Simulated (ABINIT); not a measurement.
# LiH (Fm-3m): G0W0 in ABINIT against the exchange cutoff

Wanted: the cheapest exchange cutoff that holds the gap of LiH (Fm-3m).

Main program and level: ABINIT 10.8.3; PBE and many-body steps on it, plane waves.

The database entry behind the starting cell differs from later determinations by our own check (the deuteride, about 0.2 % short), so it need not match the best structure at ambient conditions.

## Step 1: Set-up

It takes space group Fm-3m (No. 225, cubic). Conventional cell: a = 4.074 Å, b = 4.074 Å, c = 4.074 Å, α = 90.00°, β = 90.00°, γ = 90.00°. Nearest to Li lie 6 H at 2.04 Å. Nearest to H lie 6 Li at 2.04 Å. Farther neighbours are not listed.

The cell and positions come from the Crystallography Open Database and are kept as given unless a step says otherwise.

## Step 2: Screening, 6×6×6 mesh, 29 bands, screening to 130.6 eV

This step: ABINIT 10.8.3; RPA screening on PBE, plane waves, norm-conserving pseudopotentials.

The RPA dielectric matrix is built and inverted for each q.

Input file run.abi:

```
acell 3*1.0 Angstrom
rprim 
  0.000000000000 2.036750000000 2.036750000000
  2.036750000000 -0.000000000000 2.036750000000
  2.036750000000 2.036750000000 -0.000000000000
ntypat 2
znucl 3 1
natom 2
typat 1 2
xred 
  0.000000000000 0.000000000000 0.000000000000
  0.500000000000 0.500000000000 0.500000000000
pp_dirpath "pseudos"
pseudos "Li.upf, H.upf"
ecut 33
ngkpt 6 6 6
nshiftk 1
shiftk 0 0 0
kptopt 1
chksymbreak 0
istwfk *1
occopt 1
irdwfk 1
optdriver 3
nband 29
ecuteps 4.8
inclvkb 2
awtr 1
symchi 1
indata_prefix "in"
outdata_prefix "out"
tmpdata_prefix "tmp"
```

The run is started by

```sh
$ OMP_NUM_THREADS=1 mpirun -n 4 abinit run.abi > log
```

Output:

```text
.Version 10.8.3 of ABINIT. v10.8.2 released Aug 2026.

 Symmetries : space group Fm -3 m (#225); Bravais cF (face-center cubic)
[... echo of the input left out ...]
== DATASET  1 ==================================================================
-   mpi_nproc: 4, omp_nthreads: 1 (-1 if OMP is not activated)

--- !DatasetInfo
iteration_state: {dtset: 1, }
dimensions: {natom: 2, nkpt: 16, mband: 29, nsppol: 1, nspinor: 1, nspden: 1, mpw: 1056, }
cutoff_energies: {ecut:  33.0, pawecutdg:  -1.0, }
electrons: {nelect:   4.00000000E+00, charge:   0.00000000E+00, occopt:   1.00000000E+00, tsmear:   1.00000000E-02, }

 SCREENING: Calculation of the susceptibility and dielectric matrices

 Based on a program developped by R.W. Godby, V. Olevano, G. Onida, and L. Reining.
 Incorporated in ABINIT by V. Olevano, G.-M. Rignanese, and M. Torrent.
.Using double precision arithmetic ; gwpc =  8

[... cell and pseudopotentials left out ...]
--------------------------------------------------------------------------------

 ==== K-mesh for the wavefunctions ====
 Number of points in the irreducible wedge :    16
[... list of points left out ...]
 Together with 48 symmetry operations and time-reversal symmetry
 yields   216 points in the full Brillouin Zone.

 ==== Q-mesh for the screening function ====
 Number of points in the irreducible wedge :    16
[... list of points left out ...]
 Together with 48 symmetry operations and time-reversal symmetry
 yields   216 points in the full Brillouin Zone.

 setmesh: FFT mesh size selected  =    20x   20x   20
          total number of points  =         8000

 vcoul_init : cutoff-mode = AUXILIARY_FUNCTION
 q-points for optical limit:   1
     1)      0.000010    0.000020    0.000030

- screening: taking advantage of time-reversal symmetry
- Maximum band index for partially occupied states nbvw = 2
- Remaining bands to be divided among processors   nbcw = 27
- Number of bands treated by each node ~6

 Number of electrons calculated from density =    4.0000; Expected =    4.0000
 average of density, n =  0.035077
 r_s =    1.8951
 omega_plasma =   18.0662 [eV]

 calculating chi0 at frequencies [eV] :
  1    0.000000E+00    0.000000E+00
  2    0.000000E+00    1.806615E+01

--------------------------------------------------------------------------------
  q-point number  1        q = ( 0.000000, 0.000000, 0.000000) [r.l.u.]
--------------------------------------------------------------------------------
[... chi0 elements left out ...]
 For q-point:  0.000010 0.000020 0.000030
  dielectric constant =   4.1820
  dielectric constant without local fields =   4.5857

  Average fulfillment of the sum rule on Im[epsilon] for q-point    1 :     69.92  [%]
[... wings left out ...]
  q-point number  2        q = ( 0.166667, 0.000000, 0.000000) [r.l.u.]
--------------------------------------------------------------------------------
[... chi0 elements left out ...]
  Average fulfillment of the sum rule on Im[epsilon] for q-point    2 :     85.24  [%]

 [... 14 further q-points ...]
```

Elapsed: 5.2 s, on 4 MPI ranks of Arm Neoverse N1, shared host; peak memory 0.34 GiB.

This step gave:

```yaml
eps_infinity_with_local_fields_on_this_mesh_along_the_program_s_q_direction: 4.182
the_same_without_local_fields: 4.586
plasma_frequency: 18.07 eV
plane_waves_in_the_screening_matrix: 59
```

Local fields lower ε∞ by 9 %.

## Step 3: 3.3 Ha

This step: G0W0 on PBE, plane waves, norm-conserving pseudopotentials.

Changes to run.abi since step 2:

```diff
@@ -23,8 +23,17 @@
 irdwfk 1
-optdriver 3
+optdriver 4
 nband 29
+gwcalctyp 0
+ecutsigx 3.3
+symsigma 1
+nkptgw 2
+kptgw 
+  0.5000000000 0.5000000000 0.0000000000
+  0.0000000000 0.0000000000 0.0000000000
+bdgw 
+  1 5
+  1 6
 ecuteps 4.8
-inclvkb 2
-awtr 1
-symchi 1
+irdscr 1
+ppmodel 1
 indata_prefix "in"
```

Output:

```text
.Version 10.8.3 of ABINIT. v10.8.2 released Aug 2026.

 Symmetries : space group Fm -3 m (#225); Bravais cF (face-center cubic)
[... echo of the input left out ...]
== DATASET  1 ==================================================================
-   mpi_nproc: 4, omp_nthreads: 1 (-1 if OMP is not activated)

--- !DatasetInfo
iteration_state: {dtset: 1, }
dimensions: {natom: 2, nkpt: 16, mband: 29, nsppol: 1, nspinor: 1, nspden: 1, mpw: 1056, }
cutoff_energies: {ecut:  33.0, pawecutdg:  -1.0, }
electrons: {nelect:   4.00000000E+00, charge:   0.00000000E+00, occopt:   1.00000000E+00, tsmear:   1.00000000E-02, }

 SIGMA: Calculation of the GW corrections

 Based on a program developped by R.W. Godby, V. Olevano, G. Onida, and L. Reining.
 Incorporated in ABINIT by V. Olevano, G.-M. Rignanese, and M. Torrent.
.Using double precision arithmetic ; gwpc =  8

[... cell and pseudopotentials left out ...]
--------------------------------------------------------------------------------

 ==== K-mesh for the wavefunctions ====
 Number of points in the irreducible wedge :    16
[... list of points left out ...]
 Together with 48 symmetry operations and time-reversal symmetry
 yields   216 points in the full Brillouin Zone.

 ==== Q-mesh for screening function ====
 Number of points in the irreducible wedge :    16
[... list of points left out ...]
 Together with 48 symmetry operations and time-reversal symmetry
 yields   216 points in the full Brillouin Zone.

 vcoul_init : cutoff-mode = AUXILIARY_FUNCTION
 q-points for optical limit:   1
     1)      0.000010    0.000020    0.000030
 setmesh: FFT mesh size selected  =    20x   20x   20
          total number of points  =         8000

 Number of electrons calculated from density =    4.0000; Expected =    4.0000
 average of density, n =  0.035077
 r_s =    1.8951
 omega_plasma =   18.0662 [eV]

 === KS Band Gaps ===
  >>>> For spin  1
   Minimum direct gap =   3.0221 [eV], located at k-point      :   0.5000  0.5000  0.0000
   Fundamental gap    =   3.0221 [eV], Top of valence bands at :   0.5000  0.5000  0.0000
                                       Bottom of conduction at :   0.5000  0.5000  0.0000
 SIGMA fundamental parameters:
 PLASMON POLE MODEL  1
 number of plane-waves for SigmaX                   27
 number of plane-waves for SigmaC and W             27
 number of plane-waves for wavefunctions          1037
 number of bands                                    29
 number of independent spin polarizations            1
 number of spinorial components                      1
 number of k-points in IBZ                          16
 number of q-points in IBZ                          16
 number of symmetry operations                      48
 number of k-points in BZ                          216
 number of q-points in BZ                          216
 number of frequencies for dSigma/dE                 9
 frequency step for dSigma/dE [eV]                0.25
 number of omega for Sigma on real axis              0
 max omega for Sigma on real axis  [eV]           0.00
 zcut for avoiding poles [eV]                     0.10

 EPSILON^-1 parameters (SCR file):
 dimension of the eps^-1 matrix on file             59
 dimension of the eps^-1 matrix used                27
 number of plane-waves for wavefunctions          1037
 number of bands                                    29
 number of q-points in IBZ                          16
 number of frequencies                               2
 number of real frequencies                          1
 number of imag frequencies                          1

 matrix elements of self-energy operator (all in [eV])

 Perturbative Calculation

--- !SelfEnergy_ee
iteration_state: {dtset: 1, }
kpoint     : [   0.500,    0.500,    0.000, ]
spin       : 1
KS_gap     :    3.022
QP_gap     :    4.594
Delta_QP_KS:    1.572
data: !SigmaeeData |
     Band     E0 <VxcDFT>   SigX SigC(E0)      Z dSigC/dE  Sig(E)    E-E0       E
        1 -44.599 -25.708 -30.943   4.923   0.776  -0.289 -25.950  -0.242 -44.840
        2  -0.348 -11.307 -14.321   1.853   0.776  -0.288 -12.209  -0.901  -1.249
        3   2.674  -7.646  -3.542  -3.277   0.810  -0.235  -6.976   0.671   3.345
        4  10.239  -8.235  -2.449  -4.399   0.778  -0.285  -7.156   1.079  11.318
        5  10.239  -8.235  -2.449  -4.399   0.778  -0.285  -7.156   1.079  11.318

--- !SelfEnergy_ee
iteration_state: {dtset: 1, }
kpoint     : [   0.000,    0.000,    0.000, ]
spin       : 1
KS_gap     :   20.729
QP_gap     :   23.278
Delta_QP_KS:    2.548
data: !SigmaeeData |
     Band     E0 <VxcDFT>   SigX SigC(E0)      Z dSigC/dE  Sig(E)    E-E0       E
        1 -44.649 -25.626 -30.904   4.944   0.781  -0.281 -25.887  -0.261 -44.910
        2  -5.602  -9.916 -15.127   3.571   0.715  -0.398 -11.089  -1.173  -6.774
        3  15.128 -11.719  -3.878  -5.773   0.665  -0.503 -10.343   1.376  16.503
        4  17.057  -8.963  -2.011  -5.267   0.695  -0.439  -7.792   1.172  18.228
        5  17.057  -8.963  -2.011  -5.267   0.695  -0.439  -7.792   1.172  18.228
        6  17.057  -8.963  -2.011  -5.267   0.695  -0.439  -7.792   1.172  18.228

== END DATASET(S) ==============================================================
================================================================================

 -outvars: echo values of variables after computation  --------
           etotal      0.0000000000E+00
            nband          29
             nkpt          16
          spgroup         225
 [... the other variables as echoed above ...]

 Calculation completed.
```

Elapsed: 2.5 s, on 4 MPI ranks; peak memory 0.1 GiB; 9.6 s of CPU time.

This step gave:

| Quantity | Value |
| --- | --- |
| G0W0 gap on the points computed | 4.594 eV |
| starting gap on the mesh | 3.022 eV |
| k of the valence top | 0.5, 0.5, 0 |
| k of the conduction bottom | 0.5, 0.5, 0 |
| Z at the valence top | 0.776 |
| Z at the conduction bottom | 0.81 |
| least direct G0W0 gap on the computed points | 4.594 eV |

## Step 4: 6.6 Ha

Changes to run.abi since step 3:

```diff
@@ -26,3 +26,3 @@
 gwcalctyp 0
-ecutsigx 3.3
+ecutsigx 6.6
 symsigma 1
```

Output:

```text
.Version 10.8.3 of ABINIT. v10.8.2 released Aug 2026.

 Symmetries : space group Fm -3 m (#225); Bravais cF (face-center cubic)
[... echo of the input left out ...]
== DATASET  1 ==================================================================
-   mpi_nproc: 4, omp_nthreads: 1 (-1 if OMP is not activated)

--- !DatasetInfo
iteration_state: {dtset: 1, }
dimensions: {natom: 2, nkpt: 16, mband: 29, nsppol: 1, nspinor: 1, nspden: 1, mpw: 1056, }
cutoff_energies: {ecut:  33.0, pawecutdg:  -1.0, }
electrons: {nelect:   4.00000000E+00, charge:   0.00000000E+00, occopt:   1.00000000E+00, tsmear:   1.00000000E-02, }

 SIGMA: Calculation of the GW corrections

 Based on a program developped by R.W. Godby, V. Olevano, G. Onida, and L. Reining.
 Incorporated in ABINIT by V. Olevano, G.-M. Rignanese, and M. Torrent.
.Using double precision arithmetic ; gwpc =  8

[... cell and pseudopotentials left out ...]
--------------------------------------------------------------------------------

 ==== K-mesh for the wavefunctions ====
 Number of points in the irreducible wedge :    16
[... list of points left out ...]
 Together with 48 symmetry operations and time-reversal symmetry
 yields   216 points in the full Brillouin Zone.

 ==== Q-mesh for screening function ====
 Number of points in the irreducible wedge :    16
[... list of points left out ...]
 Together with 48 symmetry operations and time-reversal symmetry
 yields   216 points in the full Brillouin Zone.

 vcoul_init : cutoff-mode = AUXILIARY_FUNCTION
 q-points for optical limit:   1
     1)      0.000010    0.000020    0.000030
 setmesh: FFT mesh size selected  =    24x   24x   24
          total number of points  =        13824

 Number of electrons calculated from density =    4.0000; Expected =    4.0000
[...]
number of omega for Sigma on real axis              0
 max omega for Sigma on real axis  [eV]           0.00
 zcut for avoiding poles [eV]                     0.10

 EPSILON^-1 parameters (SCR file):
 dimension of the eps^-1 matrix on file             59
 dimension of the eps^-1 matrix used                59
 number of plane-waves for wavefunctions          1037
 number of bands                                    29
 number of q-points in IBZ                          16
 number of frequencies                               2
 number of real frequencies                          1
 number of imag frequencies                          1

 matrix elements of self-energy operator (all in [eV])

 Perturbative Calculation

--- !SelfEnergy_ee
iteration_state: {dtset: 1, }
kpoint     : [   0.500,    0.500,    0.000, ]
spin       : 1
KS_gap     :    3.022
QP_gap     :    4.803
Delta_QP_KS:    1.781
data: !SigmaeeData |
     Band     E0 <VxcDFT>   SigX SigC(E0)      Z dSigC/dE  Sig(E)    E-E0       E
        1 -44.599 -25.708 -36.810   5.166   0.774  -0.292 -30.301  -4.593 -49.192
        2  -0.348 -11.307 -14.543   1.732   0.772  -0.296 -12.468  -1.160  -1.508
        3   2.674  -7.646  -3.625  -3.255   0.810  -0.234  -7.026   0.621   3.295
[...]
--- !SelfEnergy_ee
iteration_state: {dtset: 1, }
kpoint     : [   0.000,    0.000,    0.000, ]
spin       : 1
KS_gap     :   20.729
QP_gap     :   22.983
Delta_QP_KS:    2.253
data: !SigmaeeData |
     Band     E0 <VxcDFT>   SigX SigC(E0)      Z dSigC/dE  Sig(E)    E-E0       E
[...]
5  17.057  -8.963  -2.317  -5.275   0.695  -0.439  -8.010   0.953  18.009
        6  17.057  -8.963  -2.317  -5.275   0.695  -0.439  -8.010   0.953  18.009

== END DATASET(S) ==============================================================
================================================================================

 -outvars: echo values of variables after computation  --------
           etotal      0.0000000000E+00
            nband          29
             nkpt          16
          spgroup         225
 [... the other variables as echoed above ...]

 Calculation completed.
```

Elapsed: 3 s, on 4 MPI ranks; peak memory 0.1 GiB; 12 s of CPU time.

Numbers from this step:

* G0W0 gap on the points computed: 4.803 eV
* starting gap on the mesh: 3.022 eV
* k of the valence top: 0.5, 0.5, 0
* k of the conduction bottom: 0.5, 0.5, 0
* Z at the valence top: 0.772
* Z at the conduction bottom: 0.81
* least direct G0W0 gap on the computed points: 4.803 eV

[end of part 1 of 2]

[Paths, hosts, dates, memory and timing lines, banners, echoed tables and standing remarks are left out of the program output.]

[Logs are printed without paths, hosts, clocks, repeated set-up lines and the standing remarks that a program may print on its own settings, such as how far it seeks lower states.]

[Runs of the session that timed out or met a known fault of the program may be left out.]

[Hosts, paths, dates, database ids (printed as entryN), source tags and the programs' standing remarks are cut or masked in the printed files.]

[G0W0 gaps are taken among the corrected bands and points alone; a level outside them can change the order at an edge.]

[Where the unnamed code stands beside ABINIT at settings called matched, ABINIT's density can come from a denser mesh and the files from another edition; pairs whose starting gaps differed by over 0.03 eV were left out, so agreement reads better than it is.]
